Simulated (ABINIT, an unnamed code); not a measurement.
# F (C2/c): G0W0 on several meshes in ABINIT, part 2 of 2

How does the mesh move the gap of F (C2/c)?

ABINIT 10.8.3; LDA and many-body steps on it, plane waves. Known limits of the many-body steps: not at the basis limit; coarse k mesh.

So far. Step 4 (4×4×2): The gap on the mesh goes from 2.35 eV to 8.27 eV, a correction of +5.93 eV. Step 5 (Empty states on the mesh, 4×4×1 mesh, 53 bands): On this mesh the gap is 2.348 eV.

## Step 7: 4×4×1

This step: G0W0 on LDA, plane waves, norm-conserving pseudopotentials.

The input, run.abi:

```
acell 3*1.0 Angstrom
rprim 
  2.556322424600 -1.584027248600 -0.000000000000
  2.556322424600 1.584027248600 -0.000000000000
  -0.562110604000 -0.000000000000 6.597708898900
ntypat 1
znucl 9
natom 4
typat 1 1 1 1
xred 
  0.595832880000 0.915335970000 0.597955500000
  0.084664030000 0.404167120000 0.902044500000
  0.404167120000 0.084664030000 0.402044500000
  0.915335970000 0.595832880000 0.097955500000
pp_dirpath "pseudos"
pseudos "F.upf"
ecut 36
ngkpt 4 4 1
nshiftk 1
shiftk 0 0 0
kptopt 1
chksymbreak 0
istwfk *1
occopt 1
irdwfk 1
optdriver 4
nband 49
gwcalctyp 0
ecutsigx 36
symsigma 1
nkptgw 1
kptgw 
  0.0000000000 0.0000000000 0.0000000000
bdgw 
  13 16
ecuteps 4.2
irdscr 1
ppmodel 1
indata_prefix "in"
outdata_prefix "out"
tmpdata_prefix "tmp"
```

The run is started by

```console
> OMP_NUM_THREADS=1 mpirun -n 4 abinit run.abi > log
```

Numbers of over 12 decimals in the logs are rounded to 6 here.

Log:

```text
.Version 10.8.3 of ABINIT. v10.8.2 released Aug 2026.

 Symmetries : space group C2/c (# 15); Bravais mC (1-face-center monocl.)
[... echo of the input left out ...]
== DATASET  1 ==================================================================
-   mpi_nproc: 4, omp_nthreads: 1 (-1 if OMP is not activated)

--- !DatasetInfo
iteration_state: {dtset: 1, }
dimensions: {natom: 4, nkpt: 7, mband: 49, nsppol: 1, nspinor: 1, nspden: 1, mpw: 3730, }
cutoff_energies: {ecut:  36.0, pawecutdg:  -1.0, }
electrons: {nelect:   2.80000000E+01, charge:   0.00000000E+00, occopt:   1.00000000E+00, tsmear:   1.00000000E-02, }

 SIGMA: Calculation of the GW corrections

 Based on a program developped by R.W. Godby, V. Olevano, G. Onida, and L. Reining.
 Incorporated in ABINIT by V. Olevano, G.-M. Rignanese, and M. Torrent.
.Using double precision arithmetic ; gwpc =  8

[... cell and pseudopotentials left out ...]
--------------------------------------------------------------------------------

 ==== K-mesh for the wavefunctions ====
 Number of points in the irreducible wedge :     7
[... list of points left out ...]
 Together with  4 symmetry operations and time-reversal symmetry
 yields    16 points in the full Brillouin Zone.

 ==== Q-mesh for screening function ====
 Number of points in the irreducible wedge :     7
[... list of points left out ...]
 Together with  4 symmetry operations and time-reversal symmetry
 yields    16 points in the full Brillouin Zone.

 vcoul_init : cutoff-mode = AUXILIARY_FUNCTION
 q-points for optical limit:   1
     1)      0.000010    0.000020    0.000030
 setmesh: FFT mesh size selected  =    32x   32x   72
          total number of points  =        73728

 Number of electrons calculated from density =   28.0000; Expected =   28.0000
[...]
number of k-points in IBZ                           7
 number of q-points in IBZ                           7
 number of symmetry operations                       4
 number of k-points in BZ                           16
 number of q-points in BZ                           16
 number of frequencies for dSigma/dE                 9
 frequency step for dSigma/dE [eV]                0.25
 number of omega for Sigma on real axis              0
 max omega for Sigma on real axis  [eV]           0.00
 zcut for avoiding poles [eV]                     0.10

 EPSILON^-1 parameters (SCR file):
 dimension of the eps^-1 matrix on file            155
 dimension of the eps^-1 matrix used               155
 number of plane-waves for wavefunctions          3701
 number of bands                                    49
 number of q-points in IBZ                           7
 number of frequencies                               2
 number of real frequencies                          1
 number of imag frequencies                          1

 matrix elements of self-energy operator (all in [eV])

 Perturbative Calculation

--- !SelfEnergy_ee
iteration_state: {dtset: 1, }
kpoint     : [   0.000,    0.000,    0.000, ]
spin       : 1
KS_gap     :    2.348
QP_gap     :    8.324
Delta_QP_KS:    5.976
data: !SigmaeeData |
     Band     E0 <VxcDFT>   SigX SigC(E0)      Z dSigC/dE  Sig(E)    E-E0       E
       13  -4.139 -23.574 -32.289   5.745   0.788  -0.269 -25.915  -2.341  -6.480
       14  -4.080 -23.617 -32.345   5.730   0.793  -0.261 -25.995  -2.377  -6.458
       15  -1.732 -22.271 -15.293  -2.505   0.805  -0.243 -18.672   3.599   1.867
       16  -0.609 -24.179 -16.326  -2.884   0.793  -0.261 -20.237   3.942   3.333

== END DATASET(S) ==============================================================
================================================================================

 -outvars: echo values of variables after computation  --------
           etotal      0.0000000000E+00
            nband          49
             nkpt           7
          spgroup          15
 [... the other variables as echoed above ...]

 Calculation completed.
```

This step gave:

| Property | Result |
| --- | --- |
| G0W0 gap on the points computed | 8.325 eV |
| starting gap on the mesh | 2.348 eV |
| k of the valence top | 0, 0, 0 |
| k of the conduction bottom | 0, 0, 0 |
| Z at the valence top | 0.793 |
| Z at the conduction bottom | 0.805 |
| least direct G0W0 gap on the computed points | 8.325 eV |

Against G0W0 in ABINIT (4×4×2 mesh, 49 bands, screening to 114.3 eV, Godby-Needs plasmon pole), the gap moves by +0.051 eV.

## Step 8: Empty states on the mesh, 6×6×2 mesh, 53 bands

This step: DFT, LDA, plane waves, norm-conserving pseudopotentials.

Edit run.abi of step 7 so:

```diff
@@ -17,3 +17,3 @@
 ecut 36
-ngkpt 4 4 1
+ngkpt 6 6 2
 nshiftk 1
@@ -22,18 +22,10 @@
 chksymbreak 0
+iscf -2
+irdden 1
 istwfk *1
-occopt 1
-irdwfk 1
-optdriver 4
-nband 49
-gwcalctyp 0
-ecutsigx 36
-symsigma 1
-nkptgw 1
-kptgw 
-  0.0000000000 0.0000000000 0.0000000000
-bdgw 
-  13 16
-ecuteps 4.2
-irdscr 1
-ppmodel 1
+nband 53
+nbdbuf 4
+tolwfr 1e-09
+nstep 60
+prtvol 0
 indata_prefix "in"
```

Log:

```text
.Version 10.8.3 of ABINIT. v10.8.2 released Aug 2026.

 Symmetries : space group C2/c (# 15); Bravais mC (1-face-center monocl.)
[... echo of the input left out ...]
== DATASET  1 ==================================================================
-   mpi_nproc: 4, omp_nthreads: 1 (-1 if OMP is not activated)

--- !DatasetInfo
iteration_state: {dtset: 1, }
dimensions: {natom: 4, nkpt: 26, mband: 53, nsppol: 1, nspinor: 1, nspden: 1, mpw: 3742, }
cutoff_energies: {ecut:  36.0, pawecutdg:  -1.0, }
[...]
0.97374    0.97463    1.01032    1.04313    1.08986    1.14225    1.15152    1.15349
   1.22402    1.23567    1.25763    1.28536    1.32295    1.32819    1.39050    1.43466
   1.53526    1.53831    1.57279    1.60668    1.66637
 prteigrs : prtvol=0 or 1, do not print more k-points.

== END DATASET(S) ==============================================================
================================================================================

 -outvars: echo values of variables after computation  --------
            nband          53
             nkpt          26
          spgroup          15
 [... the other variables as echoed above ...]

 Calculation completed.
```

Numbers from this step:

* gap: 2.348 eV
* k of the valence top: 0, 0, 0
* k of the conduction bottom: 0, 0, 0
* least direct gap: 2.348 eV
* k points computed: 26
* lowest point of the top converged band, above the valence top: 44.35 eV

On this mesh the gap is 2.348 eV.

## Step 9: Screening, 6×6×2 mesh, 49 bands, screening to 114.3 eV

This step: RPA screening on LDA, plane waves, norm-conserving pseudopotentials.

Edit run.abi of step 8 so:

```diff
@@ -22,10 +22,11 @@
 chksymbreak 0
-iscf -2
-irdden 1
 istwfk *1
-nband 53
-nbdbuf 4
-tolwfr 1e-09
-nstep 60
-prtvol 0
+occopt 1
+irdwfk 1
+optdriver 3
+nband 49
+ecuteps 4.2
+inclvkb 2
+awtr 1
+symchi 1
 indata_prefix "in"
```

Log:

```text
.Version 10.8.3 of ABINIT. v10.8.2 released Aug 2026.

 Symmetries : space group C2/c (# 15); Bravais mC (1-face-center monocl.)
[... echo of the input left out ...]
== DATASET  1 ==================================================================
-   mpi_nproc: 4, omp_nthreads: 1 (-1 if OMP is not activated)

--- !DatasetInfo
iteration_state: {dtset: 1, }
dimensions: {natom: 4, nkpt: 26, mband: 49, nsppol: 1, nspinor: 1, nspden: 1, mpw: 3742, }
cutoff_energies: {ecut:  36.0, pawecutdg:  -1.0, }
[...]
--------------------------------------------------------------------------------
[... chi0 elements left out ...]
 For q-point:  0.000010 0.000020 0.000030
  dielectric constant =   2.0598
  dielectric constant without local fields =   2.3476

  Average fulfillment of the sum rule on Im[epsilon] for q-point    1 :     36.64  [%]
[... wings left out ...]
  q-point number  2        q = ( 0.166667, 0.000000, 0.000000) [r.l.u.]
--------------------------------------------------------------------------------
[... chi0 elements left out ...]
  Average fulfillment of the sum rule on Im[epsilon] for q-point    2 :     44.45  [%]

 [... 24 further q-points ...]
```

This step gave:

```yaml
eps_infinity_with_local_fields_on_this_mesh_along_the_program_s_q_direction: 2.060
the_same_without_local_fields: 2.348
plasma_frequency: 26.88 eV
plane_waves_in_the_screening_matrix: 155
```

## Step 10: 6×6×2

This step: G0W0 on LDA, plane waves, norm-conserving pseudopotentials.

Edit run.abi of step 9 so:

```diff
@@ -25,8 +25,15 @@
 irdwfk 1
-optdriver 3
+optdriver 4
 nband 49
+gwcalctyp 0
+ecutsigx 36
+symsigma 1
+nkptgw 1
+kptgw 
+  0.0000000000 0.0000000000 0.0000000000
+bdgw 
+  13 16
 ecuteps 4.2
-inclvkb 2
-awtr 1
-symchi 1
+irdscr 1
+ppmodel 1
 indata_prefix "in"
```

Log:

```text
.Version 10.8.3 of ABINIT. v10.8.2 released Aug 2026.

 Symmetries : space group C2/c (# 15); Bravais mC (1-face-center monocl.)
[... echo of the input left out ...]
== DATASET  1 ==================================================================
-   mpi_nproc: 4, omp_nthreads: 1 (-1 if OMP is not activated)

--- !DatasetInfo
iteration_state: {dtset: 1, }
dimensions: {natom: 4, nkpt: 26, mband: 49, nsppol: 1, nspinor: 1, nspden: 1, mpw: 3742, }
cutoff_energies: {ecut:  36.0, pawecutdg:  -1.0, }
[...]
14  -4.080 -23.618 -32.462   5.722   0.795  -0.259 -26.098  -2.480  -6.560
       15  -1.732 -22.265 -15.386  -2.430   0.806  -0.240 -18.677   3.587   1.855
       16  -0.609 -24.172 -16.311  -2.841   0.788  -0.268 -20.214   3.957   3.348

== END DATASET(S) ==============================================================
================================================================================

 -outvars: echo values of variables after computation  --------
           etotal      0.0000000000E+00
            nband          49
             nkpt          26
          spgroup          15
 [... the other variables as echoed above ...]

 Calculation completed.
```

Numbers from this step:

```yaml
g0w0_gap_on_the_points_computed: 8.415 eV
starting_gap_on_the_mesh: 2.348 eV
k_of_the_valence_top: 0, 0, 0
k_of_the_conduction_bottom: 0, 0, 0
least_direct_g0w0_gap_on_the_computed_points: 8.415 eV
```

Against G0W0 in ABINIT (4×4×2 mesh, 49 bands, screening to 114.3 eV, Godby-Needs plasmon pole), the gap moves by +0.141 eV.

## Step 11: The runs together

```csv
run,mesh,bands,screening cutoff (eV),DFT gap (eV),gap on the mesh (eV),direct (eV),ε∞ used
4×4×2,4×4×2,49,114.3,2.348,8.274,8.274,2.06
4×4×1,4×4×1,49,114.3,2.348,8.325,8.325,1.95
6×6×2,6×6×2,49,114.3,2.348,8.415,8.415,2.06
```

## Step 12: Results

```json
{
  "4×4×2": "8.274 eV",
  "4×4×1": "8.325 eV",
  "6×6×2": "8.415 eV",
  "known limits": "not at the basis limit; coarse k mesh"
}
```

In words: 4×4×1: +0.051 eV against 4×4×2. 6×6×2: +0.141 eV against 4×4×2. Bands and cutoff are finite, so the gap is not at the basis limit. The miss can reach some tenths of an eV and take either sign; the mesh is an error of its own. In the G0W0 runs levels were corrected at 1 k point alone, so a gap called «on the mesh» is the least over those, and an edge elsewhere would be missed. The 4×4×2 mesh is coarse for this cell, which bears on the long-range parts of exchange and screening.

[Paths, hosts, dates, memory and timing lines, banners, echoed tables and standing remarks are left out of the program output.]

[Logs are printed without paths, hosts, clocks, repeated set-up lines and the standing remarks that a program may print on its own settings, such as how far it seeks lower states.]

[Runs of the session that timed out or met a known fault of the program may be left out.]

[Hosts, paths, dates, database ids (printed as entryN), source tags and the programs' standing remarks are cut or masked in the printed files.]

[G0W0 gaps are taken among the corrected bands and points alone; a level outside them can change the order at an edge.]

[Where the unnamed code stands beside ABINIT at settings called matched, ABINIT's density can come from a denser mesh and the files from another edition; pairs whose starting gaps differed by over 0.03 eV were left out, so agreement reads better than it is.]
